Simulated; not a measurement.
# Bands by layer and vacuum level of the (100) face of CsCl-type TiAu (10-atom slab), part 2 of 4

Aim: the bands that angle-resolved photoemission would see on the (100) face of CsCl-type TiAu (10-atom slab), and the vacuum level. Spin–orbit coupling is left out of the bands unless a step names it.

DFT, LDA, plane-wave PAW, default files, scalar-relativistic.

So far. Step 2 (The crystal that the slab is cut from): At this lattice the functional leaves a pressure of -9.2 GPa, which narrows the bands against the functional's own equilibrium. At the Fermi level the DOS is 4.13 states/eV a cell, and on the broadened curves Ti 3d holds 82 % of the total there.

### 3. Relaxing the atoms

System of this step: TiAu. The cell holds 10 atoms: 5 Au and 5 Ti. Its edges and angles: a = 3.254 Å, b = 3.254 Å, c = 28.643 Å, α = 90.0°, β = 90.0°, γ = 90.0°. It derives from TiAu. How the cell was made: stoichiometric; faces unlike. Regions: L1, 1 atom (1 Au); L2, 1 atom (1 Ti); L3, 1 atom (1 Au); mid, 2 atoms (1 Au and 1 Ti); rest, 5 atoms (3 Ti and 2 Au). Vacuum lies along c.

The cut or typed positions aren't at rest, and spectra shift with geometry, so the relaxation comes first. 4 atoms are held to stand for the bulk. A dipole correction cancels the field between unlike faces.

input.yaml

```yaml
crystal:
  lattice:
    - [3.254, 0.0, 0.0]
    - [0.0, 3.254, 0.0]
    - [0.0, 0.0, 28.643]
  atoms:
    - { symbol: Au, position: [1.0, 1.0, 0.755612191] }
    - { symbol: Ti, position: [0.5, 0.5, 0.698809482] }
    - { symbol: Au, position: [1.0, 1.0, 0.642006773] }
    - { symbol: Ti, position: [0.5, 0.5, 0.585204064] }
    - { symbol: Au, position: [1.0, 1.0, 0.528401355] }
    - { symbol: Ti, position: [0.5, 0.5, 0.471598645] }
    - { symbol: Au, position: [1.0, 1.0, 0.414795936] }
    - { symbol: Ti, position: [0.5, 0.5, 0.357993227] }
    - { symbol: Au, position: [1.0, 1.0, 0.301190518] }
    - { symbol: Ti, position: [0.5, 0.5, 0.244387809] }
kpoints:
  mp_grid: { grid: [10, 10, 1] }
scf:
  occupations: { method: fermi_dirac, width: 0.05 }
  n_extra_bands: 10
hamiltonian:
  xc: lda
  pseudopotentials: { kind: paw }
output:
  forces: true
  write_potential: true
  volumetric_format: []
efield:
  axis: 3
  dipole_correction: true
relax:
  f_tol: 0.03
  max_steps: 45
  constraints: [{ sites: [6, 7, 8, 9] }]
```

The run is started by

```bash
> dft run input.yaml --threads 4 --pin off --max-ram 14336MiB --backend cpu --events-out ev --progress --plain --runs-dir out
```

Numbers of over 12 decimals in the logs are rounded to 6 here.

The log of the run:

```text
[...]
Crystal: 10 atoms, lattice volume = 303.287 Å³
Basis set: ecut = 420 eV, 5975 PW (Γ)
Bands: 88, of which v1, the nominal top of the filled ones, is band 78 counted from 1 (77 counted from 0)
Symmetry: 8 space group operations
[...]
k-points: 21 of 100
[...]
SCF iter   1: F=—  HF=-76576.581341 eV  |F-HF|=—  |Δ(HF+E_count)|=         —  Δρ=1.52e-2  dr2=2.03e1  ethr=1.77e-3  p=-0.063 e·Å  D=-3.75e-2 V/Å  ΔV_dip=1.07 eV  dr2_dipole=1.80e1  V_vac-E_F(+/−)=5.07/4.01 eV  ⟨swp⟩=6.9  Hψ=6652  notcnv=0
efield: sawtooth ramp at fractional position 0.9500 (placed from the atoms, in the widest stretch of the axis that holds none; the zero of the levels goes with the place), width 0.1000; the density the first Hamiltonian is built on has a dipole p = -0.063 e·Å; the dipole correction subtracts the counter field D = -3.75e-2 V/Å, which shifts the + side's vacuum level by +1.07 eV against the − side's; the planar-averaged density in the ramp window peaks in size at 1.5e-4 e/Å³
[...]
SCF iter   2: F=—  HF=-76576.522395 eV  |F-HF|=—  |Δ(HF+E_count)|=   5.89e-2  Δρ=3.19e-3  dr2=2.19e-1  ethr=1.77e-3  p=-0.065 e·Å  D=-3.90e-2 V/Å  ΔV_dip=1.12 eV  dr2_dipole=1.84e-1  V_vac-E_F(+/−)=5.15/4.03 eV  ⟨swp⟩=2.0  Hψ=2299  notcnv=0
[...]
SCF iter   7: F=-76576.519873 eV  HF=-76576.519874 eV  |F-HF|=5.87e-7  |Δ(HF+E_count)|=   1.63e-6  Δρ=2.11e-5  dr2=2.33e-6  ethr=1.45e-8  p=-0.061 e·Å  D=-3.62e-2 V/Å  ΔV_dip=1.04 eV  dr2_dipole=7.34e-8  V_vac-E_F(+/−)=5.12/4.08 eV  ⟨swp⟩=13.7  Hψ=18746  notcnv=0
WARN: efield: at this solve's end the planar-averaged density reaches 6.23e-5 e/Å³ inside the ramp window [0.9151, 0.0849] (bound 1e-5 e/Å³); the window's nearer edge stands 4.57 Å from this solve's nearest atom along the axis. Its work functions, free energy, forces, stress, dipole, levels and responses can be off, and this figure does not tell by how much. A short vacuum, a low `basis.ecutwfc` or `basis.ecutrho_ratio` and negative occupations (`scf.occupations.method`) can put density there. See the manual's quickstart, § The vacuum guard
SCF 1 converged in 7 iterations: F = -76576.519873 eV  dr2 = 2.33e-6
[...]
relax step   1: F+E_penalty+E_count = -76576.51987341 eV  Δ(F+E_penalty+E_count) = +0.000e0 eV  max|allowed force component| = 9.739e-1 eV/Å  Δτ_max = 0.0000 Å  (7 SCF iters, dr2 threshold 2.25e-5 eV, accepted)
[...]
iter 1 solved again at ethr=2.06e-4 eV; its pass at ethr=3.10e-3 eV (dr2=3.19e-1 eV) is discarded
SCF iter   1: F=—  HF=-76576.724281 eV  |F-HF|=—  |Δ(HF+E_count)|=         —  Δρ=8.97e-3  dr2=5.68e-1  ethr=2.06e-4  p=-0.061 e·Å  D=-3.62e-2 V/Å  ΔV_dip=1.04 eV  dr2_dipole=2.50e-1  V_vac-E_F(+/−)=5.13/4.09 eV  ⟨swp⟩=2.0  Hψ=6299  notcnv=0
efield: sawtooth ramp at fractional position 0.9500 (handed on by an earlier solve), width 0.1000; the density the first Hamiltonian is built on has a dipole p = -0.061 e·Å; the dipole correction subtracts the counter field D = -3.62e-2 V/Å, which shifts the + side's vacuum level by +1.04 eV against the − side's; the planar-averaged density in the ramp window peaks in size at 6.6e-5 e/Å³
eigensolver tolerance schedule calibrated: the retry pair's looser diagonalisation under-reported the residual by θ = 0.44 (0.37/decade); ethr = c·dr2/N_el runs at the constant in force after the calibration composes with the one it found (an armed cap, an earlier calibration), c = 7.2e-3
[...]
SCF iter   2: F=—  HF=-76576.702767 eV  |F-HF|=—  |Δ(HF+E_count)|=   2.15e-2  Δρ=5.78e-3  dr2=1.63e-1  ethr=2.64e-5  p=-0.075 e·Å  D=-4.48e-2 V/Å  ΔV_dip=1.28 eV  dr2_dipole=2.66e-3  V_vac-E_F(+/−)=5.38/4.09 eV  ⟨swp⟩=3.8  Hψ=4468  notcnv=0
[...]
SCF iter   7: F=-76576.667842 eV  HF=-76576.667843 eV  |F-HF|=5.89e-7  |Δ(HF+E_count)|=   7.90e-7  Δρ=2.04e-5  dr2=1.94e-6  ethr=2.76e-9  p=-0.068 e·Å  D=-4.07e-2 V/Å  ΔV_dip=1.17 eV  dr2_dipole=2.45e-10  V_vac-E_F(+/−)=5.26/4.09 eV  ⟨swp⟩=13.4  Hψ=18888  notcnv=0
[...]
SCF 2 converged in 7 iterations: F = -76576.667842 eV  dr2 = 1.94e-6
relax step   2: F+E_penalty+E_count = -76576.66784241 eV  Δ(F+E_penalty+E_count) = -1.480e-1 eV  max|allowed force component| = 3.620e-1 eV/Å  Δτ_max = 0.1903 Å  (7 SCF iters, dr2 threshold 5.93e-5 eV, accepted)
[...]
SCF iter   8: F=-76576.758420 eV  HF=-76576.758422 eV  |F-HF|=2.29e-6  |Δ(HF+E_count)|=   9.03e-7  Δρ=2.28e-5  dr2=3.02e-6  ethr=5.29e-9  p=-0.069 e·Å  D=-4.10e-2 V/Å  ΔV_dip=1.17 eV  dr2_dipole=4.10e-8  V_vac-E_F(+/−)=5.29/4.11 eV  ⟨swp⟩=13.3  Hψ=18805  notcnv=0
[...]
SCF 3 converged in 8 iterations: F = -76576.758420 eV  dr2 = 3.02e-6
relax step   3: F+E_penalty+E_count = -76576.75841996 eV  Δ(F+E_penalty+E_count) = -9.058e-2 eV  max|allowed force component| = 1.605e-1 eV/Å  Δτ_max = 0.1948 Å  (8 SCF iters, dr2 threshold 8.19e-6 eV, accepted)
[...]
relax step   4: F+E_penalty+E_count = -76576.82669456 eV  Δ(F+E_penalty+E_count) = -6.827e-2 eV  max|allowed force component| = 9.569e-2 eV/Å  Δτ_max = 0.2000 Å  (9 SCF iters, dr2 threshold 3.56e-6 eV, accepted)
[...]
relax step   5: F+E_penalty+E_count = -76576.84534201 eV  Δ(F+E_penalty+E_count) = -1.865e-2 eV  max|allowed force component| = 7.741e-2 eV/Å  Δτ_max = 0.1924 Å  (9 SCF iters, dr2 threshold 1.80e-6 eV, accepted)
[...]
relax step   6: F+E_penalty+E_count = -76576.84575176 eV  Δ(F+E_penalty+E_count) = -4.097e-4 eV  max|allowed force component| = 7.346e-2 eV/Å  Δτ_max = 0.0214 Å  (7 SCF iters, dr2 threshold 2.13e-6 eV, accepted)
[...]
relax step   7: F+E_penalty+E_count = -76576.84645559 eV  Δ(F+E_penalty+E_count) = -7.038e-4 eV  max|allowed force component| = 1.338e-2 eV/Å  Δτ_max = 0.0123 Å  (6 SCF iters, dr2 threshold 3.53e-6 eV, accepted)
[...]
SCF iter   3: F=-76576.846456 eV  HF=-76576.846456 eV  |F-HF|=3.01e-8  |Δ(HF+E_count)|=   8.89e-9  Δρ=2.35e-6  dr2=3.85e-8  ethr=6.45e-11  p=-0.070 e·Å  D=-4.17e-2 V/Å  ΔV_dip=1.19 eV  dr2_dipole=4.13e-9  V_vac-E_F(+/−)=5.29/4.09 eV  ⟨swp⟩=11.0  Hψ=14366  notcnv=0
[...]
SCF 8 converged in 3 iterations: F = -76576.846456 eV  dr2 = 3.85e-8
relax step   8: F+E_penalty+E_count = -76576.84645584 eV  Δ(F+E_penalty+E_count) = -2.486e-7 eV  max|allowed force component| = 1.344e-2 eV/Å  Δτ_max = 0.0000 Å  (3 SCF iters, accepted)
NSCF: frozen V_eff on 21 k-points
the band table was solved once a step of the walk had ended and its energy, with any forces and stress, was formed, with the checks that follow a solve (7953 applications of the Hamiltonian). They found nothing against the state; the energy, forces and stress were not computed again (output.eigenvalues in the input reference)
WARN: The output density's exchange-correlation potential varies sharply where the density is thin. Do not read a vacuum level from v_tot or v_xc, or from such a field of the output density. On a cell that repeats whose density bears no net charge and no dipole along the vacuum's axis use v_es (v_loc + v_h of the components); under efield.dipole_correction with no amplitude use v_es + v_field, which holds any externa [...]
SCF converged after 3 iterations
Free energy (F): -76576.846456 eV
[...]
Internal energy: -76576.688389 eV  (E = F + TS)
E sigma→0 (E₀):  -76576.767422 eV
Entropy (-TS):   -0.158067 eV (-15.807 meV/atom)
Fermi energy:    7.686031 eV
Dipole field:    D = -0.041632 V/Å  (p = -0.069779 e·Å, saw-weighted, corrected)
Work function:   Φ+ = 5.2847 eV   Φ− = 4.0917 eV
Levels:          The Fermi level and band energies are counted from a zero that moves with the ramp; work functions are not
Vacuum region:   at the solve's end the planar-averaged density reaches 7.39e-5 e/Å³ inside the ramp window [0.9151, 0.0849] (bound 1e-5 e/Å³), and -1.15e-5 e/Å³ on another of its planes; by the running means of the window's planes the mean density over a ramp is at most 6.39e-5 e/Å³, which is held to the bound (the quickstart, § The vacuum guard, A window that rings)
[...]
--- Forces (eV/Å), atoms counted from 1 ---
  atom   1  Au    -0.00000000     0.00000000    -0.00024878
  atom   2  Ti    -0.00000000     0.00000000    -0.00459185
  atom   3  Au     0.00000000     0.00000000    -0.00579661
  atom   4  Ti     0.00000000     0.00000000     0.01343801
  atom   5  Au    -0.00000000     0.00000000     0.00427481
  atom   6  Ti     0.00000000     0.00000000    -0.00323185
  atom   7  Au    -0.00000000     0.00000000    -0.38419313
  atom   8  Ti    -0.00000000     0.00000000    -0.30206644
  atom   9  Au    -0.00000000     0.00000000    -0.47740022
  atom  10  Ti    -0.00000000     0.00000000     1.15963446
  max |Σ_I F_I| component: 1.82e-4 eV/Å
--- Band table (eV; the first three rows and the last of 21) ---
  k-point 0: bands = [... 74 lower, 7.4841, 7.5670, 7.7318, 7.7694, 7.8311, 7.8584, 7.8584, 7.9600, ... 6 higher]
  k-point 1: bands = [... 74 lower, 7.5290, 7.5546, 7.7017, 7.7898, 7.7974, 7.9258, 7.9732, 8.0533, ... 6 higher]
  k-point 2: bands = [... 74 lower, 7.5573, 7.6036, 7.7005, 7.7405, 7.8448, 7.9213, 7.9818, 8.0860, ... 6 higher]
  k-point 20: bands = [... 74 lower, 6.3909, 6.3909, 6.8393, 6.8393, 8.0234, 8.0234, 8.2544, 8.5299, ... 6 higher]
--- Relaxed structure (8 steps of the walk, 8 accepted, 0 SCFs on fresh bases) ---
  F+E_penalty+E_count = -76576.84645584 eV   max|allowed force component| = 1.344e-2 eV/Å
  atoms:
    - { symbol: Au, position: [1.0, 1.0, 0.729165] }
    - { symbol: Ti, position: [0.5, 0.5, 0.681693] }
    - { symbol: Au, position: [1.0, 1.0, 0.622716] }
    - { symbol: Ti, position: [0.5, 0.5, 0.572193] }
    - { symbol: Au, position: [1.0, 1.0, 0.519767] }
    - { symbol: Ti, position: [0.5, 0.5, 0.465793] }
    - { symbol: Au, position: [1.0, 1.0, 0.414796] }
    - { symbol: Ti, position: [0.5, 0.5, 0.357993227] }
    - { symbol: Au, position: [1.0, 1.0, 0.301190518] }
    - { symbol: Ti, position: [0.5, 0.5, 0.244387809] }
```

Run time: 2.2 min. Hardware: 4 threads of Arm Neoverse V1, shared host; peak memory 1.1 GiB.

The steps of the relaxation:

| step | energy less that of the first step (eV) | largest force component (eV/Å) |
| --- | --- | --- |
| 1 | 0.0000 | 0.9739 |
| 2 | -0.1480 | 0.3620 |
| 3 | -0.2385 | 0.1605 |
| 4 | -0.3068 | 0.0957 |
| 5 | -0.3255 | 0.0774 |
| 6 | -0.3259 | 0.0735 |
| 7 | -0.3266 | 0.0134 |
| 8 | -0.3266 | 0.0134 |

Forces are held to the 8 operations that the run works with; a distortion that breaks them can't arise in this run.

The atoms that moved most (Å):

| atom | dx | dy | dz | length |
| --- | --- | --- | --- | --- |
| Au1 | 0.000 | 0.000 | -0.758 | 0.758 |
| Au3 | 0.000 | 0.000 | -0.553 | 0.553 |
| Ti2 | 0.000 | 0.000 | -0.490 | 0.490 |
| Ti4 | 0.000 | 0.000 | -0.373 | 0.373 |
| Au5 | 0.000 | 0.000 | -0.247 | 0.247 |
| Ti6 | 0.000 | 0.000 | -0.166 | 0.166 |

Final coordinates:

```cif
data_structure
_symmetry_space_group_name_H-M 'P 1'
_symmetry_Int_Tables_number 1
_cell_length_a 3.2540
_cell_length_b 3.2540
_cell_length_c 28.6430
_cell_angle_alpha 90.000
_cell_angle_beta 90.000
_cell_angle_gamma 90.000
_cell_volume 303.29
loop_
_atom_site_label
_atom_site_type_symbol
_atom_site_fract_x
_atom_site_fract_y
_atom_site_fract_z
_atom_site_occupancy
Au1 Au 0.00000 0.00000 0.72917 1
Ti2 Ti 0.50000 0.50000 0.68169 1
Au3 Au 0.00000 0.00000 0.62272 1
Ti4 Ti 0.50000 0.50000 0.57219 1
Au5 Au 0.00000 0.00000 0.51977 1
Ti6 Ti 0.50000 0.50000 0.46579 1
Au7 Au 0.00000 0.00000 0.41480 1
Ti8 Ti 0.50000 0.50000 0.35799 1
Au9 Au 0.00000 0.00000 0.30119 1
Ti10 Ti 0.50000 0.50000 0.24439 1
```

This step gave:

| Item | Value |
| --- | --- |
| free energy | -76576.8465 eV |
| energy at zero smearing | -76576.7674 eV |
| smearing term TS | 0.1581 eV |
| Fermi energy | 7.686 eV |
| symmetry operations | 8 |
| work function, upper face | 5.285 eV |
| work function, lower face | 4.095 eV |

Moves this large partly reflect the lattice, which isn't this functional's own: the parent crystal stands at -9.2 GPa.

### 4. Bands by layer

This is the main run. States are solved along the surface zone's path and weighed by where they lie along the normal, since photoemission sees the top layers.

input.yaml

```yaml
crystal:
  lattice:
    - [3.254, 0.0, 0.0]
    - [0.0, 3.254, 0.0]
    - [0.0, 0.0, 28.643]
  atoms:
    - { symbol: Au, position: [1.0, 1.0, 0.729165032] }
    - { symbol: Ti, position: [0.5, 0.5, 0.6816932306] }
    - { symbol: Au, position: [1.0, 1.0, 0.6227160646] }
    - { symbol: Ti, position: [0.5, 0.5, 0.5721931658] }
    - { symbol: Au, position: [1.0, 1.0, 0.519766714] }
    - { symbol: Ti, position: [0.5, 0.5, 0.465792772] }
    - { symbol: Au, position: [1.0, 1.0, 0.414795936] }
    - { symbol: Ti, position: [0.5, 0.5, 0.357993227] }
    - { symbol: Au, position: [1.0, 1.0, 0.301190518] }
    - { symbol: Ti, position: [0.5, 0.5, 0.244387809] }
kpoints:
  mp_grid: { grid: [12, 12, 1] }
scf:
  occupations: { method: fermi_dirac, width: 0.05 }
  n_extra_bands: 11
hamiltonian:
  xc: lda
  pseudopotentials: { kind: paw }
output:
  forces: true
  write_potential: true
  volumetric_format: []
  dos:
    projected: true
    de: 0.05
    e_range: [-30, 12]
    method: { smearing: { sigma: 0.15, scheme: gaussian } }
  eigenstates:
    kpoints:
      - [0.5, 0.5, 0.0]
      - [0.475, 0.475, 0.0]
      - [0.45, 0.45, 0.0]
      - [0.425, 0.425, 0.0]
      - [0.4, 0.4, 0.0]
      - [0.375, 0.375, 0.0]
      # [... 40 more points ...]
      - [0.5, 0.42857143, 0.0]
      - [0.5, 0.46428571, 0.0]
    e_range: [-8.0, 4.0]
    unfold:
      supercell_matrix: [[1, 0, 0], [0, 1, 0], [0, 0, 1]]
      layers:
        axis: 3
        edges: [0.104738, 0.329592, 0.409815, 0.563738, 0.652204, 0.868814]
efield:
  axis: 3
  dipole_correction: true
```

The log of the run:

```text
[...]
Crystal: 10 atoms, lattice volume = 303.287 Å³
Basis set: ecut = 420 eV, 5975 PW (Γ)
Bands: 89, of which v1, the nominal top of the filled ones, is band 78 counted from 1 (77 counted from 0)
Symmetry: 8 space group operations
[...]
k-points: 28 of 144
[...]
SCF iter   1: F=—  HF=-76576.871771 eV  |F-HF|=—  |Δ(HF+E_count)|=         —  Δρ=1.00e-2  dr2=5.91e0  ethr=1.77e-3  p=-0.083 e·Å  D=-4.95e-2 V/Å  ΔV_dip=1.42 eV  dr2_dipole=4.64e0  V_vac-E_F(+/−)=5.35/3.95 eV  ⟨swp⟩=7.6  Hψ=9622  notcnv=0
[...]
SCF iter   9: F=-76576.845077 eV  HF=-76576.845077 eV  |F-HF|=2.12e-9  |Δ(HF+E_count)|=   4.19e-9  Δρ=3.12e-6  dr2=5.13e-8  ethr=6.45e-11  p=-0.070 e·Å  D=-4.18e-2 V/Å  ΔV_dip=1.20 eV  dr2_dipole=8.20e-9  V_vac-E_F(+/−)=5.29/4.09 eV  ⟨swp⟩=14.1  Hψ=21390  notcnv=0
[...]
SCF 1 converged in 9 iterations: F = -76576.845077 eV  dr2 = 5.13e-8
[...]
efield: sawtooth ramp at fractional position 0.9368 (kept from the solve that this one continues, or follows in the run), width 0.1000; the density the first Hamiltonian is built on has a dipole p = -0.070 e·Å; the dipole correction subtracts the counter field D = -4.18e-2 V/Å, which shifts the + side's vacuum level by +1.20 eV against the − side's; the planar-averaged density in the ramp window peaks in size at 3.0e-5 e/Å³
[...]
SCF converged after 9 iterations
Free energy (F): -76576.845077 eV
[...]
Internal energy: -76576.681795 eV  (E = F + TS)
E sigma→0 (E₀):  -76576.763436 eV
Entropy (-TS):   -0.163282 eV (-16.328 meV/atom)
Fermi energy:    7.704931 eV
Dipole field:    D = -0.041933 V/Å  (p = -0.070283 e·Å, saw-weighted, corrected)
Work function:   Φ+ = 5.2894 eV   Φ− = 4.0881 eV
[...]
--- Forces (eV/Å), atoms counted from 1 ---
  atom   1  Au    -0.00000000     0.00000000     0.00021044
  atom   2  Ti    -0.00000000     0.00000000     0.02297589
  atom   3  Au    -0.00000000     0.00000000    -0.02798221
  atom   4  Ti     0.00000000     0.00000000     0.01180548
  atom   5  Au    -0.00000000     0.00000000     0.00297695
  atom   6  Ti     0.00000000     0.00000000     0.00118655
  atom   7  Au    -0.00000000     0.00000000    -0.36255568
  atom   8  Ti    -0.00000000     0.00000000    -0.31707122
  atom   9  Au    -0.00000000     0.00000000    -0.48534111
  atom  10  Ti    -0.00000000     0.00000000     1.15370912
  max |Σ_I F_I| component: 8.58e-5 eV/Å
--- Band table (eV; the first three rows and the last of 28) ---
  k-point 0: bands = [... 74 lower, 7.4989, 7.5830, 7.7489, 7.7813, 7.8462, 7.8714, 7.8714, 7.9736, ... 7 higher]
  k-point 1: bands = [... 74 lower, 7.5419, 7.5612, 7.7282, 7.7986, 7.8182, 7.9419, 7.9637, 8.0095, ... 7 higher]
  k-point 2: bands = [... 74 lower, 7.5330, 7.6114, 7.6817, 7.7709, 7.8269, 7.9430, 8.0512, 8.0784, ... 7 higher]
  k-point 27: bands = [... 74 lower, 6.4044, 6.4044, 6.8513, 6.8513, 8.0410, 8.0410, 8.2685, 8.5466, ... 7 higher]
```

Wall time 87 s (4 threads); peak memory 1.6 GiB.

This step gave:

```
free energy                                    : -76576.8451 eV
energy at zero smearing                        : -76576.7634 eV
smearing term TS                               : 0.1633 eV
Fermi energy                                   : 7.705 eV
share of occupied states in no projected shell : 0.0259 of the occupied states in the window
DOS at the Fermi level                         : 19.66 states/eV/cell
work function, upper face                      : 5.288 eV
work function, lower face                      : 4.089 eV
```

A(k,E), total over k along the path and E. Zero: Fermi level.

Ten even steps from '_' (0.4 eV⁻¹) to '@' (17.1 eV⁻¹), each cell a mean:
```
::::--------========----::----==++========----::--------::::
::::::::----++++++==++++++++++++++++++========--------::::::
__......--++****##**********++****++==--========----::....__
____..--====--::::::--------------------::::------::::..____
::::--==--..____........::::........--::..................::
::----::....________________________....__............::--::
----::________________________________............::--------
==::..________________________________..::......::::--::--==
--::..__________________________________::::::::--::::::----
..::::__________________________________::--------::::::::..
--::::..______________________________..................::--
--==----..__________....__....______..::::......____..::----
..::====--::....::::--======--::::::------::::......::--::..
....::==**==--====++************++++++==--::::::::::----....
::::--==**%%##****##************####++++++++======++++--::::
======++**%%@@%%**==--------====++++++++++++++++**##++++====
++++++++++++****++++==--------==========++++++**##**++++++++
++++++++====--========--------====----------==++++++++++++++
::::::::::::::::::------------------------------::::::--::::
..........__..........::::::::....::::::----::::............
__________________..__________..........____________________
____________________________________________________________
```
Columns: k along the path (Å⁻¹) from 0 to 3.30; rows upwards: E (eV) from -7.7 to 0.981.

A(k,E), top over k along the path and E. Zero: Fermi level.

Ten even steps from '0' (0.05 eV⁻¹) to '9' (4.04 eV⁻¹), each cell a mean:
```
112344444333333333333332222211
543222343333333345533333333345
233223345544444554332222111332
001232211122222211222223334200
001110000111111100111111221100
111110000000000000001111001111
111000001100000110001211111111
211000000112221100012222221122
221110000000000000111222222222
112100000000000000011111111111
442310000000000000021111111244
124431000111111111221111111321
112465345689998655544333224211
222358888754445789754433443222
777668974322222354456667777777
445665565322122332233335876554
443222234544444323344454222344
222211112233333333333322222222
000001111122222211111111000000
000000000011111001100000000000
000000000000000000000000000000
000000000000000000000000000000
```
Columns: k along the path (Å⁻¹) from 0 to 3.30; rows upwards: E (eV) from -7.7 to 0.981.

[end of part 2 of 4]

[Logs are printed without paths, hosts, clocks, repeated set-up lines and the standing remarks that a program may print on its own settings, such as how far it seeks lower states.]

[Hosts, paths, dates, database ids (printed as entryN), source tags and the programs' standing remarks are cut or masked in the printed files.]

[Maps of the electrostatic potential energy from the program leave out the sawtooth potential of an applied field or a dipole correction, so their vacuum need not be flat; work functions include it.]
